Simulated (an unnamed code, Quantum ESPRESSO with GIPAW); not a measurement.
# Shieldings and field gradients in KAlH4, part 2 of 2

Wanted: NMR shieldings and quadrupolar couplings for each site of KAlH4.

Quantum ESPRESSO with GIPAW; PBEsol.

So far. Step 3 (Shieldings): In this run the largest span is that of K (site symmetry m), with principal values 1192.8, 1194.9 and 1211.8 ppm.

## 4. Electric field gradients

Level of this step: DFT, PBEsol, plane-wave PAW, default files, scalar-relativistic, field gradients (unnamed code).

2H, 39K and 27Al have a quadrupole moment, which couples to the field gradient and broadens the lines. The gradient is a property of the ground-state density and needs no response; it is taken from a second code that counts the whole PAW charge. C_Q = eQV_zz/h, with Q = 0.00285783 barn for 2H, 0.0603 barn for 39K, 0.1466 barn for 27Al.

This step: DFT, PBEsol, plane-wave PAW, default files (PAW set soft_2), scalar-relativistic, field gradients (unnamed code), on the same atoms.

Contents of input.yaml:

```yaml
crystal:
  lattice:
    - [8.823, 0.0, 0.0]
    - [0.0, 5.859, 0.0]
    - [0.0, 0.0, 7.387]
  atoms:
    - { symbol: K, position: [0.8244873065, 0.75, 0.8338326613] }
    - { symbol: K, position: [0.1755126935, 0.25, 0.1661673387] }
    - { symbol: K, position: [0.6755126935, 0.25, 0.3338326613] }
    - { symbol: K, position: [0.3244873065, 0.75, 0.6661673387] }
    - { symbol: Al, position: [0.5696128064, 0.25, 0.8225060664] }
    - { symbol: Al, position: [0.4303871936, 0.75, 0.1774939336] }
    - { symbol: Al, position: [0.9303871936, 0.75, 0.3225060664] }
    - { symbol: Al, position: [0.0696128064, 0.25, 0.6774939336] }
    - { symbol: H, position: [0.5917489168, 0.75, 0.0678069646] }
    - { symbol: H, position: [0.4082510832, 0.25, 0.9321930354] }
    - { symbol: H, position: [0.9082510832, 0.25, 0.5678069646] }
    - { symbol: H, position: [0.0917489168, 0.75, 0.4321930354] }
    - { symbol: H, position: [0.9197909375, 0.97703261, 0.1915192572] }
    - { symbol: H, position: [0.0802090625, 0.47703261, 0.8084807428] }
    - { symbol: H, position: [0.5802090625, 0.02296739, 0.6915192572] }
    - { symbol: H, position: [0.4197909375, 0.52296739, 0.3084807428] }
    - { symbol: H, position: [0.0802090625, 0.02296739, 0.8084807428] }
    - { symbol: H, position: [0.9197909375, 0.52296739, 0.1915192572] }
    - { symbol: H, position: [0.4197909375, 0.97703261, 0.3084807428] }
    - { symbol: H, position: [0.5802090625, 0.47703261, 0.6915192572] }
    - { symbol: H, position: [0.2159461198, 0.25, 0.5406443145] }
    - { symbol: H, position: [0.7840538802, 0.75, 0.4593556855] }
    - { symbol: H, position: [0.2840538802, 0.75, 0.0406443145] }
    - { symbol: H, position: [0.7159461198, 0.25, 0.9593556855] }
kpoints:
  mp_grid: { grid: [3, 4, 3] }
scf:
  occupations: { method: fixed }
hamiltonian:
  xc: pbesol
  pseudopotentials: { kind: paw, frozen_core: stored }
output:
  forces: false
  stress: false
  efg: { quadrupole_moments_barn: { K: 0.0603, Al: 0.1466, H: 0.00285783 } }
```

Run with:

```sh
dft run input.yaml --threads 4 --pin off --max-ram 16384MiB --backend cpu --events-out ev --progress --plain --runs-dir out
```

What it wrote:

```text
[... set-up, SCF cycles and energies left out ...]
--- PAW observables at the nuclei: V_zz in 10²¹ V/m², potentials from the cell's mean, atoms counted from 1 ---
  atom   1  K  V_zz =    -0.448768   η = 0.8443   by run symmetry: allowed   C_q = -0.6543 MHz
  atom   2  K  V_zz =    -0.448768   η = 0.8443   by run symmetry: allowed   C_q = -0.6543 MHz
  atom   3  K  V_zz =    -0.448768   η = 0.8443   by run symmetry: allowed   C_q = -0.6543 MHz
  atom   4  K  V_zz =    -0.448768   η = 0.8443   by run symmetry: allowed   C_q = -0.6543 MHz
  atom   5  Al V_zz =    -0.410080   η = 0.5216   by run symmetry: allowed   C_q = -1.4536 MHz
  atom   6  Al V_zz =    -0.410080   η = 0.5216   by run symmetry: allowed   C_q = -1.4536 MHz
  atom   7  Al V_zz =    -0.410080   η = 0.5216   by run symmetry: allowed   C_q = -1.4536 MHz
  atom   8  Al V_zz =    -0.410080   η = 0.5216   by run symmetry: allowed   C_q = -1.4536 MHz
  atom   9  H  V_zz =    +0.960366   η = 0.0027   by run symmetry: allowed   C_q = +0.0664 MHz
  atom  10  H  V_zz =    +0.960366   η = 0.0027   by run symmetry: allowed   C_q = +0.0664 MHz
  atom  11  H  V_zz =    +0.960366   η = 0.0027   by run symmetry: allowed   C_q = +0.0664 MHz
  atom  12  H  V_zz =    +0.960366   η = 0.0027   by run symmetry: allowed   C_q = +0.0664 MHz
  atom  13  H  V_zz =    +0.824101   η = 0.0374   by run symmetry: allowed   C_q = +0.0569 MHz
  atom  14  H  V_zz =    +0.824101   η = 0.0374   by run symmetry: allowed   C_q = +0.0569 MHz
  atom  15  H  V_zz =    +0.824101   η = 0.0374   by run symmetry: allowed   C_q = +0.0569 MHz
  atom  16  H  V_zz =    +0.824101   η = 0.0374   by run symmetry: allowed   C_q = +0.0569 MHz
  atom  17  H  V_zz =    +0.824101   η = 0.0374   by run symmetry: allowed   C_q = +0.0569 MHz
  atom  18  H  V_zz =    +0.824101   η = 0.0374   by run symmetry: allowed   C_q = +0.0569 MHz
  atom  19  H  V_zz =    +0.824101   η = 0.0374   by run symmetry: allowed   C_q = +0.0569 MHz
  atom  20  H  V_zz =    +0.824101   η = 0.0374   by run symmetry: allowed   C_q = +0.0569 MHz
  atom  21  H  V_zz =    +0.853681   η = 0.0370   by run symmetry: allowed   C_q = +0.0590 MHz
  atom  22  H  V_zz =    +0.853681   η = 0.0370   by run symmetry: allowed   C_q = +0.0590 MHz
  atom  23  H  V_zz =    +0.853681   η = 0.0370   by run symmetry: allowed   C_q = +0.0590 MHz
  atom  24  H  V_zz =    +0.853681   η = 0.0370   by run symmetry: allowed   C_q = +0.0590 MHz
[the lines on potentials at the nuclei are left out]
```

Elapsed: 2.9 s, on 4 threads of Arm Neoverse V1, shared host; peak memory 0.84 GiB.

Among nuclei of half-integer spin the second-order effect is largest for 39K on K (spin 3/2, C_Q -0.65 MHz): at 9.4 T it moves the centre of gravity of the MAS line by -38 ppm from δ_iso, and by a quarter of that at twice the field, by δ_Q = −(3/40)(C_Q/ν0)²(1 + η²/3)[I(I+1) − 3/4]/[I²(2I−1)²] × 10⁶ ppm with ν0 = 18.7 MHz.

## 5. NMR parameters by site

A shielding is counted from the bare nucleus and a shift from a reference compound, with the opposite sign. A fitted line does better than one reference, as its slope takes up part of the functional's error. For ¹H and ⁷Li, with little paramagnetic shielding, slope and scatter come mostly from geometry, vibration and the shape term.

Reference lines, from the same functional and files: 1H: δ = (29.71 − σ) / 1.204, zero at TMS, fitted to 11 measured values, from Ca(BH4)2, Ca(OH)2, CsH2PO4, LiBH4, LiH, MgH2, NaH, NaOH and NH4H2PO4, with a scatter of 0.61 ppm r.m.s., with σ taken with the shape term of a sphere (5.2 ppm here); 39K: δ = (1198.6 − σ) / 0.958, zero at aqueous K+, fitted to 4 measured values, from KBr, KCSN, KCl and KF, with a scatter of 1.0 ppm r.m.s. (this compound left out), with σ taken with the shape term of a sphere (5.2 ppm here). Kinds of site that fitted badly were split off after the misses were seen, so the scatter is that of the points kept.

Covalently bonded atoms count as neighbours within 1.18 times the sum of their radii. Otherwise a cation's neighbours lie within 1.2 times its shortest bond (1.3 for large cations, each anion's radius taken off where they differ), and an anion's are the cations that count it.

```csv
site,atom no.,atoms in cell,surroundings,bonds (Å),δ_iso (ppm),C_Q (MHz),η_Q
K,1,4,KH10,2.68 to 3.22,-6.7,-0.65,0.84
Al,5,4,AlH4,1.64 to 1.65,-,-1.45,0.52
H(1),9,4,bound to Al,1.638,1.93,0.066,0.00
H(2),13,8,bound to Al,1.648,1.93,0.057,0.04
H(3),21,4,bound to Al,1.640,2.02,0.059,0.04
```

The 3 H sites spread over 0.11 ppm in shielding, from H(3) (least shielded) to H(1).

Simulated spectrum, 1H MAS at 25 kHz, 20 T (851.5 MHz), lines broadened by 0.5 ppm; rigid lattice, with dipolar and J couplings left out: a single narrow line at 1.95 ppm.

At this broadening the 3 sites give 1 resolved isotropic line.

Simulated spectrum: 39K fast MAS, 9.4 T (18.7 MHz), central transition to second order, lines broadened by 3 ppm; rigid lattice, with dipolar and J couplings and satellite transitions left out.

δ (ppm), intensity and a bar:
```
      8.5       0.00 
      4.9       0.00 
      1.3       0.00 
     -2.3       0.01 
     -5.7       0.05 ##
     -9.3       0.27 ########
    -12.9       0.30 #########
    -16.2       0.32 #########
    -19.8       0.34 ##########
    -23.4       0.37 ###########
    -26.7       0.40 ############
    -30.3       0.44 #############
    -33.9       0.49 ###############
    -37.6       0.58 #################
    -40.9       0.71 #####################
    -44.2       0.93 ############################
    -44.5       0.92 ############################
    -48.1       0.90 ###########################
    -50.3       1.00 ##############################
    -51.4       0.95 ############################
    -55.0       0.48 ###############
    -58.6       0.32 ##########
    -61.9       0.28 #########
    -65.5       0.26 ########
    -69.2       0.24 #######
    -72.8       0.22 #######
    -76.1       0.21 ######
    -79.7       0.20 ######
    -83.3       0.18 #####
    -86.6       0.13 ####
    -90.2       0.08 ##
    -93.8       0.01 
    -97.2       0.00 
   -100.8       0.00 
   -104.4       0.00 
   -107.7       0.00
```

Most prominent maxima (ppm: height): -44.2: 0.93, -50.3: 1.00.

## 6. Outcome

- 1H shift: 2.02, 1.93, 1.93 ppm
- 2H size of C_Q: 0.059, 0.057, 0.066 MHz
- 39K shift: -6.7 ppm
- 39K size of C_Q: 0.65 MHz
- 27Al shielding without shape term: 448.2 ppm
- 27Al size of C_Q: 1.45 MHz

In words: 1H has 3 sites, in the ratio 1:2:1: H(3) (bound to Al) at a shift of 2.02, H(2) (bound to Al) at a shift of 1.93 and H(1) (bound to Al) at a shift of 1.93 ppm. The closest two lie 3.0e-4 ppm apart, less than the scatter of the reference line; errors within one crystal cancel in part, but their order is not certain. 39K has one site (KH10), with isotropic shift -6.7 ppm and C_Q -0.65 MHz. No sound run at another cutoff or mesh is at hand, so convergence rests on the f-sum rule and on experience with these files. Hydrogen's values are less sure: spans of ¹H carry errors of some ppm on PAW files, the bulk susceptibility matters on its narrow scale, and it is treated as a fixed classical nucleus at 0 K. The reference line is applied to K outside the kinds of site or the range that it was fitted on, so that the measured shift can be met; the miss may be far above the line's scatter. This build of gipaw.x prints that it is not audited and that its numbers are no references by themselves. It also reports spline_ps as false although the input sets it; why was not traced. The field gradients use PAW files made for PBE.

[Banner, clock, file and message-heading lines were taken out of the pw.x and gipaw.x logs.]

[Logs are printed without paths, hosts, clocks, repeated set-up lines and the standing remarks that a program may print on its own settings, such as how far it seeks lower states.]

[Hosts, paths, dates, database ids (printed as entryN), source tags and the programs' standing remarks are cut or masked in the printed files.]

[Where no reference line passes its bar on scatter, no shift is given, so a measured shift of this compound may stand uncompared.]

[This study's Quantum ESPRESSO runs used a patched development version (8.0dev).]
